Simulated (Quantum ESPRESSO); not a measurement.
# N K-edge XANES of CsNiN (P-6m2), part 2 of 3

Aim: the near-edge shape at the N K edge of CsNiN (P-6m2), and what the core hole does to it.

Quantum ESPRESSO 7.5; X-ray absorption near-edge structure, plane-wave PAW PBE, one-electron final states by a Lanczos continued fraction.

So far. Step 3 (Spectrum without a core hole, N atom 3): Main maxima below 24 eV (height): 1.2 eV (2.12), 3.1 eV (1.16), 5.2 eV (1.71), 8.7 eV (1.26), 10.0 eV (1.21) and 22.7 eV (1.26). A K edge sees empty p states; the first features are N p mixed into the empty d states of the Ni neighbours, and the broad ones above probably into the cations' higher empty bands. Step 5 (Reference energy of the supercell): The time allowed ran out, so this step gives no result.

### Step 6. The atom with a core hole

Level of this step: all-electron atom with a core hole and its PAW potential, PBE, scalar-relativistic (Quantum ESPRESSO).

The final state has one core electron fewer, so a PAW data set is made for an atom with that hole.

The input, N.pbe-n-kjpaw-1sch.ld1.in:

```
&input
   title='N', zed=7., rel=1, iswitch=3, dft='PBE',
   config='1s1 2s2 2p4'
/
&inputp
   file_pseudopw='N.pbe-n-kjpaw-1sch.UPF', author='',
   lpaw=.true.,
   pseudotype=3,
   lloc=-1,
   rcloc=1.2,
   which_augfun='PSQ',
   rmatch_augfun_nc=.true.,
   nlcc=.true.,
   new_core_ps=.true.,
   rcore=0.7,
   tm=.true.,
   zval=6,
   lgipaw_reconstruction=.true., use_paw_as_gipaw=.true.
/
4
2S  1  0  2.00  0.00  1.00  1.30  0.0
2S  1  0  0.00  2.00  1.00  1.30  0.0
2P  2  1  4.00  0.00  0.90  1.35  0.0
2P  2  1  0.00  0.05  0.90  1.35  0.0
```

Started as:

```bash
> ld1.x < N.pbe-n-kjpaw-1sch.ld1.in > N.pbe-n-kjpaw-1sch.ld1.out
```

The log of the run:

```text
     [... banner and references ...]
PAW data will be used for GIPAW calculation
     --------------------------- All-electron run ----------------------------

     N
     scalar relativistic calculation

     atomic number is  7.00
     dft =PBE   lsd =0 sic =0 latt =0  beta=0.20 tr2=1.0E-14
     Exchange-correlation= PBE
                           (   1   4   3   4   0   0   0)
     mesh =1085 r(mesh) =  99.89202 a.u. xmin = -7.00 dx = 0.01250
     1 Ry =  13.60569312 eV, c = 137.03599908

     n l     nl                  e(Ry)          e(Ha)          e(eV)
     1 0     1S 1( 1.00)       -32.1720       -16.0860      -437.7227
     2 0     2S 1( 2.00)        -1.5515        -0.7757       -21.1088
     2 1     2P 1( 4.00)        -0.7016        -0.3508        -9.5456

     final scf error:  7.7E-16 reached in  22 iterations

     Etot =     -79.267264 Ry,     -39.633632 Ha,   -1078.486073 eV

     Ekin =      78.983621 Ry,      39.491811 Ha,    1074.626915 eV
     Encl =    -192.016326 Ry,     -96.008163 Ha,   -2612.515200 eV
     Eh   =      44.141757 Ry,      22.070878 Ha,     600.579199 eV
     Exc  =     -10.376317 Ry,      -5.188159 Ha,    -141.176986 eV

     normalization and overlap integrals

     s(1S/1S) =  1.000000  <r> =   0.2201  <r2> =    0.0652  r(max) =   0.1447
     s(1S/2S) = -0.000186
     s(2S/2S) =  1.000000  <r> =   1.2157  <r2> =    1.7986  r(max) =   0.9315
     s(2P/2P) =  1.000000  <r> =   1.2537  <r2> =    2.0826  r(max) =   0.8221

     ------------------------ End of All-electron run ------------------------

     --------------------- Generating PAW atomic setup --------------------

      Generating local potential from pseudized AE potential:
      Matching radius rcloc =   1.2000

[...]
(   1   4   3   4   0   0   0)
     mesh =1085 r(mesh) =  99.89202 a.u. xmin = -7.00 dx = 0.01250
     1 Ry =  13.60569312 eV, c = 137.03599908

     n l     nl                  e(Ry)          e(Ha)          e(eV)
[...]
final scf error:  7.7E-16 reached in  22 iterations

     Etot =     -79.267264 Ry,     -39.633632 Ha,   -1078.486073 eV

     Ekin =      78.983621 Ry,      39.491811 Ha,    1074.626915 eV
     Encl =    -192.016326 Ry,     -96.008163 Ha,   -2612.515200 eV
     Eh   =      44.141757 Ry,      22.070878 Ha,     600.579199 eV
     Exc  =     -10.376317 Ry,      -5.188159 Ha,    -141.176986 eV

     normalization and overlap integrals

     s(1S/1S) =  1.000000  <r> =   0.2201  <r2> =    0.0652  r(max) =   0.1447
     s(1S/2S) = -0.000186
     s(2S/2S) =  1.000000  <r> =   1.2157  <r2> =    1.7986  r(max) =   0.9315
     s(2P/2P) =  1.000000  <r> =   1.2537  <r2> =    2.0826  r(max) =   0.8221

     ------------------------ End of All-electron run ------------------------

     ---------------------- Testing the pseudopotential ----------------------

     N
     scalar relativistic calculation

     atomic number is  7.00   valence charge is  6.00
     dft = SLA  PW   PBX  PBC   lsd =0 sic =0 latt =0  beta=0.20 tr2=1.0E-14
     mesh =1085 r(mesh) =  99.89202 xmin = -7.00 dx = 0.01250

     n l     nl             e AE (Ry)        e PS (Ry)    De AE-PS (Ry)
     1 0     2S   1( 2.00)       -1.55147       -1.55148        0.00001
     2 1     2P   1( 4.00)       -0.70159       -0.70160        0.00001

     eps = 4.9E-17  iter =  4

     Etot =     -79.267264 Ry,     -39.633632 Ha,   -1078.486073 eV
     Etotps =   -34.539093 Ry,     -17.269546 Ha,    -469.928300 eV

     Ekin =      31.645173 Ry,      15.822587 Ha,     430.554515 eV
     Encl =     -82.680333 Ry,     -41.340167 Ha,   -1124.923239 eV
     Ehrt =      26.872380 Ry,      13.436190 Ha,     365.617354 eV
     Ecxc =     -10.376313 Ry,      -5.188156 Ha,    -141.176929 eV
     (Ecc =      -0.159581 Ry,      -0.079791 Ha,      -2.171215 eV)

     ---------------------- End of pseudopotential test ----------------------
```

Elapsed: 0.63 s, on 1 MPI rank of Arm Neoverse V2, shared host; peak memory 0.12 GiB.

Removing the core electron and adding it to the valence shell costs the free atom 403.3 eV.

### Step 7. Supercell with XCH, N atom 3

The holes are 5.5 Å apart. The excited electron is kept in the cell, where it fills the lowest empty states and screens the hole.

The input, scf.in:

```
&control
   calculation='scf', prefix='x', pseudo_dir='../pp', outdir='tmp', tprnfor=.true.
/
&system
   ibrav=0, nat=6, ntyp=4, nbnd=32
   ecutwfc=46, ecutrho=360
   occupations='smearing', smearing='mv', degauss=0.015
   nspin=2
   starting_magnetization(2)=0.20
/
&electrons
   conv_thr=6.0e-08, electron_maxstep=120
   mixing_beta=0.3, mixing_mode='local-TF'
/
ATOMIC_SPECIES
Cs 1.0 Cs.pbe-spn-kjpaw.UPF
Ni 1.0 Ni.pbe-n-kjpaw.UPF
N0 1.0 N.pbe-n-kjpaw-1sch.UPF
N 1.0 N.pbe-n-kjpaw.UPF
CELL_PARAMETERS angstrom
  -2.76848298 -4.79515318 0.00000000
  -5.53696596 0.00000000 0.00000000
  0.00000000 0.00000000 -6.89331400
ATOMIC_POSITIONS crystal
Cs   0.66666667 0.66666667 0.75000000
Cs   0.66666667 0.66666667 0.25000000
Ni   0.33333333 0.33333333 0.00000000
Ni   0.33333333 0.33333333 0.50000000
N0   0.33333333 0.33333333 0.75000000
N    0.33333333 0.33333333 0.25000000
K_POINTS automatic
5 5 4 0 0 0
```

Started as:

```bash
> OMP_NUM_THREADS=1 mpirun --oversubscribe --bind-to none -np 4 pw.x -nk 4 -in scf.in > scf.out
```

The log of the run:

```text
     [... banner and references ...]
[banner, memory and clock lines left out]
using ibrav=0 with symmetry is DISCOURAGED, use correct ibrav instead

     G-vector sticks info

     bravais-lattice index     =            0
     lattice parameter (alat)  =      10.4633  a.u.
     unit-cell volume          =    1235.0911 (a.u.)^3
     number of atoms/cell      =            6
     number of atomic types    =            4
     number of electrons       =        49.00
     number of Kohn-Sham states=           32
     kinetic-energy cutoff     =      46.0000  Ry
     charge density cutoff     =     360.0000  Ry
     scf convergence threshold =      6.0E-08
     mixing beta               =       0.3000
     number of iterations used =            8  local-TF  mixing
     Exchange-correlation= SLA  PW   PBX  PBC
                           (   1   4   3   4   0   0   0)

     celldm(1)=  10.463349  celldm(2)=   0.000000  celldm(3)=   0.000000
     celldm(4)=   0.000000  celldm(5)=   0.000000  celldm(6)=   0.000000

     crystal axes: (cart. coord. in units of alat)
               a(1) = (  -0.500000  -0.866025   0.000000 )
               a(2) = (  -1.000000   0.000000   0.000000 )
               a(3) = (   0.000000   0.000000  -1.244962 )

     reciprocal axes: (cart. coord. in units 2 pi/alat)
               b(1) = ( -0.000000 -1.154701 -0.000000 )
               b(2) = ( -1.000000  0.577350  0.000000 )
               b(3) = ( -0.000000  0.000000 -0.803237 )

     PseudoPot. #1 for Cs:     Pseudo is Projector augmented-wave + core cor, Zval =  9.0

[...]
k =-0.4000 0.0000 0.4016 (  6498 PWs)   bands (ev):

[...]
k = 0.4000-0.4619-0.0000 (  6504 PWs)   bands (ev):

[...]
k = 0.4000-0.4619-0.2008 (  6508 PWs)   bands (ev):

[...]
k = 0.4000-0.4619 0.4016 (  6518 PWs)   bands (ev):

[...]
3.3233   3.4367   3.5870   3.5878   3.6386   3.6390   3.9888   4.0072
     4.5941   4.7179   7.0603   7.3729   8.5416   8.7371   9.1315   9.4038

     the Fermi energy is     4.8496 ev

!    total energy              =   -1266.25327237 Ry
     total all-electron energy =    -37420.400767 Ry
     estimated scf accuracy    <          7.5E-09 Ry
     smearing contrib. (-TS)   =       0.00120710 Ry
     internal energy E=F+TS    =   -1266.25447946 Ry

     The total energy is F=E-TS. E is the sum of the following terms:
     one-electron contribution =    -197.58921292 Ry
     hartree contribution      =     135.56312310 Ry
     xc contribution           =    -138.50759530 Ry
     ewald contribution        =    -158.12351213 Ry
     one-center paw contrib.   =    -907.59728221 Ry

     total magnetization       =    -0.00 Bohr mag/cell
     absolute magnetization    =     0.00 Bohr mag/cell

     convergence has been achieved in  19 iterations

     Forces acting on atoms (cartesian axes, Ry/au):

     atom    1 type  1   force =     0.00000000    0.00000000    0.00000000
     atom    2 type  1   force =    -0.00000000    0.00000000    0.00000000
     atom    3 type  2   force =     0.00000000    0.00000000   -0.05627524
     atom    4 type  2   force =    -0.00000000    0.00000000    0.05627524
     atom    5 type  3   force =     0.00000000    0.00000000    0.00000000
     atom    6 type  4   force =    -0.00000000    0.00000000    0.00000000

     Total force =     0.079585     Total SCF correction =     0.000140

     XML data file, charge density, pseudopotentials, collected wavefunctions
```

Run time: 2.7 min. Hardware: 4 MPI ranks; peak memory 0.56 GiB; 11 min of CPU time.

Energy with the hole: -509130.489 eV, cores included.

### Step 8. Spectrum with XCH, N atom 3

The Lanczos recursion gives the spectrum without computing empty bands; each polarisation needs a run of its own on the full k mesh. xe0 is set between filled and empty states, and states below it are cut, here at the Fermi level, which holds the excited electron. The file of filecore holds the core orbital, taken from the hole-free data set.

The input, xspectra.in:

```
&input_xspectra
   calculation='xanes_dipole', edge='K'
   prefix='x', outdir='tmp', xiabs=3, xe0=4.8496
   xonly_plot=.false., x_save_file='xanes.sav'
   xniter=3000, xcheck_conv=20, xerror=0.005
   xcoordcrys=.false., xepsilon(1)=1, xepsilon(2)=0, xepsilon(3)=0
/
&plot
   xnepoint=413, xemin=-10, xemax=45, terminator=.true., cut_occ_states=.true.
   xgamma=0.4
/
&pseudos
   filecore='../N.wfc'
/
&cut_occ
   cut_desmooth=0.1, cut_stepl=0.05, cut_stepu=0.05, cut_ierror=1e-5
/
6 6 5 0 0 0
```

xspectra_1.in, as its differences from xspectra.in of step 8:

```diff
@@ -5,3 +5,3 @@
    xniter=3000, xcheck_conv=20, xerror=0.005
-   xcoordcrys=.false., xepsilon(1)=1, xepsilon(2)=0, xepsilon(3)=0
+   xcoordcrys=.false., xepsilon(1)=0, xepsilon(2)=0, xepsilon(3)=1
 /
```

Started as:

```bash
> OMP_NUM_THREADS=1 mpirun --oversubscribe --bind-to none -np 4 xspectra.x -nk 4 -in xspectra.in > xspectra.out
```

The log of the run:

```text
     [... banner and references ...]
Reading input_file

     calculation: xanes_dipole

     xepsilon  [cartesian coordinates]:   1.000000   0.000000   0.000000

     xonly_plot: FALSE
        => complete calculation: Lanczos + spectrum plot

     filecore (core-wavefunction file): ../N.wfc

     main plot parameters:
        cut_occ_states: TRUE
        gamma_mode:  constant
        -> using xgamma [eV]:  0.40
        xemin [eV]: -10.00
        xemax [eV]:  45.00
        xnepoint:  413
        xe0 [eV]:   4.849600 (energy zero read in input file)

     WARNING: variable ef_r is obsolete

                      Reading SCF save directory: x.save

     tmp/x.save/

     Exchange-correlation= PBE
                           (   1   4   3   4   0   0   0)

     G-vector sticks info

                           Getting the Fermi energy

     From SCF save directory (spin polarized work):
        ehomo [eV]:    5.2080 (highest occupied level:max of up and down)
        elumo [eV]:    5.2316 (lowest occupied level:min of up and down)
        ef    [eV]:    5.2080

     -> ef (in eV) will be written in x_save_file

                           Energy zero of the spectrum

     -> ef will NOT be used as energy zero of the spectrum
       (because xe0 read in input file)

     G-vector sticks info

     bravais-lattice index     =            0
     lattice parameter (alat)  =      10.4633  a.u.
     unit-cell volume          =    1235.0911 (a.u.)^3
     number of atoms/cell      =            6
     number of atomic types    =            4
     number of electrons       =        49.00
     number of Kohn-Sham states=           32
     kinetic-energy cutoff     =      46.0000  Ry
     charge density cutoff     =     360.0000  Ry
     Exchange-correlation= PBE
                           (   1   4   3   4   0   0   0)

     celldm(1)=  10.463349  celldm(2)=   0.000000  celldm(3)=   0.000000
     celldm(4)=   0.000000  celldm(5)=   0.000000  celldm(6)=   0.000000

     crystal axes: (cart. coord. in units of alat)
               a(1) = (  -0.500000  -0.866025   0.000000 )
               a(2) = (  -1.000000   0.000000   0.000000 )
               a(3) = (   0.000000   0.000000  -1.244962 )

     reciprocal axes: (cart. coord. in units 2 pi/alat)
               b(1) = ( -0.000000 -1.154701 -0.000000 )
               b(2) = ( -1.000000  0.577350  0.000000 )
               b(3) = ( -0.000000  0.000000 -0.803237 )

     PseudoPot. #1 for Cs:     Pseudo is Projector augmented-wave + core cor, Zval =  9.0

     PseudoPot. #2 for Ni:     Pseudo is Projector augmented-wave + core cor, Zval = 10.0

     ../pp/N.pbe-n-kjpaw-1sch.UPF
     Pseudo is Projector augmented-wave + core cor, Zval =  6.0
     Shape of augmentation charge: PSQ
     Using radial grid of 1085 points,  4 beta functions with:
                l(1) =   0
                l(2) =   0
                l(3) =   1
                l(4) =   1
     Q(r) pseudized with 0 coefficients

     ../pp/N.pbe-n-kjpaw.UPF
     Pseudo is Projector augmented-wave + core cor, Zval =  5.0
     Shape of augmentation charge: PSQ
     Using radial grid of 1085 points,  4 beta functions with:
                l(1) =   0
                l(2) =   0
                l(3) =   1
                l(4) =   1
     Q(r) pseudized with 0 coefficients

     atomic species   valence    mass     pseudopotential
     Cs                9.00     1.00000     Cs( 1.00)
     Ni               10.00     1.00000     Ni( 1.00)
     N0                6.00     1.00000     N ( 1.00)
     N                 5.00     1.00000     N ( 1.00)

     Starting magnetic structure
     atomic species   magnetization
     Cs              0.000
     Ni              0.200
     N0              0.000
     N               0.000

     12 Sym. Ops. (no inversion) found

   Cartesian axes

     site n.     atom                  positions (alat units)
         1        Cs     tau(   1) = (  -1.0000000  -0.5773503  -0.9337217  )
         2        Cs     tau(   2) = (  -1.0000000  -0.5773503  -0.3112406  )
         3        Ni     tau(   3) = (  -0.5000000  -0.2886751   0.0000000  )
         4        Ni     tau(   4) = (  -0.5000000  -0.2886751  -0.6224812  )
         5        N0     tau(   5) = (  -0.5000000  -0.2886751  -0.9337217  )
         6        N      tau(   6) = (  -0.5000000  -0.2886751  -0.3112406  )

     number of k points=   180  Marzari-Vanderbilt smearing, width (Ry)=  0.0150

     Number of k-points >= 100: set verbosity='high' to print them.

     Dense  grid:   142675 G-vectors     FFT dimensions: (  64,  64,  80)

     Smooth grid:    52065 G-vectors     FFT dimensions: (  45,  45,  60)

     The potential is recalculated from file :
     tmp/x.save/charge-density

     Starting wfcs are   36 atomic wfcs
     Checking if some PAW data can be deallocated...

               Reading core wavefunction file for the absorbing atom

     ../N.wfc successfully read

                              Attributing the PAW radii
                     for the absorbing atom [units: Bohr radius]

        PAW proj 1: r_paw(l= 0)= 1.95  (1.5*r_cut)
        PAW proj 2: r_paw(l= 0)= 1.95  (1.5*r_cut)
        PAW proj 3: r_paw(l= 1)= 2.03  (1.5*r_cut)
        PAW proj 4: r_paw(l= 1)= 2.03  (1.5*r_cut)

        NB: The calculation will not necessary use all these r_paw values.
            - For a edge in the electric-dipole approximation,
              only the r_paw(l=1) values are used.
            - For a K edge in the electric-quadrupole approximation,
              only the r_paw(l=2) values are used.

            - For a L2 or L3 edge in the electric-quadrupole approximation,

              all projectors (s, p and d) are used.

                          Starting XANES calculation
                     in the electric dipole approximation

     Method of calculation based on the Lanczos recursion algorithm
        - STEP 1: Construction of a kpoint-dependent Lanczos basis,
          in which the Hamiltonian is tridiagonal (each 'iter'
          corresponds to the calculation of one more Lanczos vector)
        - STEP 2: Calculation of the cross-section as a continued fraction
          averaged over the k-points.

     ... Begin STEP 1 ...

        Radial transition matrix element(s) used in the calculation of the
        initial vector of the Lanczos basis (|tilde{phi}_abs> normalized)
        | For PAW proj. (l=1) #1: radial matrix element =   0.182641945
        | For PAW proj. (l=1) #2: radial matrix element =   0.220604814

NB: the    90 k-point are not all listed below because npool=  4
        |-------------------------------------------------------------
        ! k-point #     1:  (-0.0000,  0.0000,  0.0000),  0.0056,   1
        |-------------------------------------------------------------
 okvan= T
        |   Norm of the initial Lanczos vector: 0.14611072E+00
        |   Estimated error at iter     20:   1.00658598
        |   Estimated error at iter     40:   0.26569337
        |   Estimated error at iter     60:   0.27558548
        |   Estimated error at iter     80:   0.28801798
        |   Estimated error at iter    100:   0.08972005
[...]
!   => CONVERGED at iter    240 with error=  0.00315552
        |-------------------------------------------------------------
        ! k-point #     2:  (-0.0000,  0.0000, -0.1606),  0.0056,   1
        |-------------------------------------------------------------
 okvan= T
        |   Norm of the initial Lanczos vector: 0.14611688E+00
[...]
!   => CONVERGED at iter    380 with error=  0.00191945
        |-------------------------------------------------------------
     [... 87 further k-points ...]
        ! k-point #    90:  (-0.8333,  0.0962, -0.6426),  0.0056,   1
        |-------------------------------------------------------------
 okvan= T
        |   Norm of the initial Lanczos vector: 0.14610518E+00
[...]
|   Estimated error at iter    320:   0.01493333
        |   Estimated error at iter    340:   0.01337257
        |   Estimated error at iter    360:   0.00851260
        !   => CONVERGED at iter    380 with error=  0.00452017

     Results of STEP 1 successfully written in x_save_file
     x_save_file name:
     ->  xanes.sav
     x_save_file version:  2

     ... End STEP 1 ...

     ... Begin STEP 2 ...

     The spectrum is calculated using the following parameters:
        xe0 [eV]:    4.8496
        the occupied states are elimintate from the spectrum
        xemin [eV]: -10.00
        xemax [eV]:  45.00
        xnepoint:  413
        constant broadening parameter [eV]:    0.400
        Core level energy [eV]:  -409.9
         (from electron binding energy of neutral atoms in X-ray data booklet)

     Cross-section successfully written in xanes.dat

     ... End STEP 2 ...

                                END JOB XSpectra
```

The job ended after 8.2 min (4 MPI ranks; peak memory 0.45 GiB).

The N K spectrum, N atom 3, excited-electron core hole (neutral cell) (energy from the energy zero of the input (xe0, at the border of filled and empty states); intensity scaled to a mean of 1 over the first 20 eV; the points at xe0, where the cut of filled states can leave a spike, are interpolated; polarised curves are means over the symmetry-equivalent atoms):

| E (eV) | isotropic | ε ⊥ c | ε ∥ c |
| --- | --- | --- | --- |
| -2.00 | 0.09 | 0.12 | 0.03 |
| -1.25 | 0.16 | 0.22 | 0.04 |
| -0.50 | 0.39 | 0.55 | 0.05 |
| 0.25 | 1.63 | 2.41 | 0.08 |
| 1.00 | 1.28 | 1.85 | 0.12 |
| 1.75 | 0.79 | 1.04 | 0.28 |
| 2.50 | 1.10 | 1.31 | 0.66 |
| 3.25 | 1.09 | 1.11 | 1.04 |
| 4.00 | 1.74 | 1.68 | 1.85 |
| 4.75 | 1.57 | 1.68 | 1.35 |
| 5.50 | 1.25 | 1.37 | 1.02 |
| 6.25 | 0.82 | 0.85 | 0.76 |
| 7.00 | 0.84 | 0.81 | 0.90 |
| 7.75 | 1.31 | 1.07 | 1.78 |
| 8.50 | 1.25 | 0.90 | 1.95 |
| 9.25 | 1.23 | 0.77 | 2.15 |
| 10.00 | 1.11 | 0.88 | 1.57 |
| 10.75 | 1.00 | 0.91 | 1.19 |
| 11.50 | 0.94 | 0.90 | 1.02 |
| 12.25 | 0.95 | 0.80 | 1.25 |
| 13.00 | 0.86 | 0.61 | 1.35 |
| 13.75 | 0.62 | 0.46 | 0.95 |
| 14.50 | 0.43 | 0.38 | 0.54 |
| 15.25 | 0.55 | 0.54 | 0.56 |
| 16.00 | 0.69 | 0.65 | 0.77 |
| 16.75 | 0.84 | 0.80 | 0.93 |
| 17.50 | 0.80 | 0.63 | 1.12 |
| 18.25 | 0.65 | 0.53 | 0.90 |
| 19.00 | 0.72 | 0.53 | 1.10 |
| 19.75 | 0.84 | 0.64 | 1.22 |
| 20.50 | 0.96 | 0.90 | 1.08 |
| 21.25 | 1.19 | 1.25 | 1.06 |
| 22.00 | 1.31 | 1.49 | 0.96 |
| 22.75 | 0.96 | 1.05 | 0.78 |
| 23.50 | 0.93 | 0.93 | 0.92 |
| 24.25 | 0.81 | 0.86 | 0.72 |
| 25.00 | 0.69 | 0.70 | 0.68 |
| 25.75 | 0.50 | 0.53 | 0.45 |
| 26.50 | 0.48 | 0.52 | 0.41 |
| 27.25 | 0.57 | 0.63 | 0.44 |
| 28.00 | 0.60 | 0.65 | 0.49 |
| 28.75 | 0.63 | 0.61 | 0.67 |
| 29.50 | 0.82 | 0.82 | 0.81 |
| 30.25 | 0.84 | 0.82 | 0.88 |
| 31.00 | 0.81 | 0.77 | 0.89 |
| 31.75 | 0.71 | 0.71 | 0.71 |

Main maxima below 24 eV (height): 0.5 eV (2.17), 2.4 eV (1.12), 4.2 eV (1.85), 8.0 eV (1.40), 11.9 eV (1.01) and 22.2 eV (1.33). 

[end of part 2 of 3]

[Banner, clock and machine lines of the logs are left out without a mark of their own.]

[Logs are printed without paths, hosts, clocks, repeated set-up lines and the standing remarks that a program may print on its own settings, such as how far it seeks lower states.]

[Hosts, paths, dates, database ids (printed as entryN), source tags and the programs' standing remarks are cut or masked in the printed files.]

[Lists of maxima count a maximum above −3 eV only where it reaches 4 % of the highest in the window and stands out from its surroundings by 2 % of it (1.5 % where it reaches 55 %); shoulders and weaker maxima are passed over, and of the rest the first, up to two pre-edge ones and the few strongest are named.]
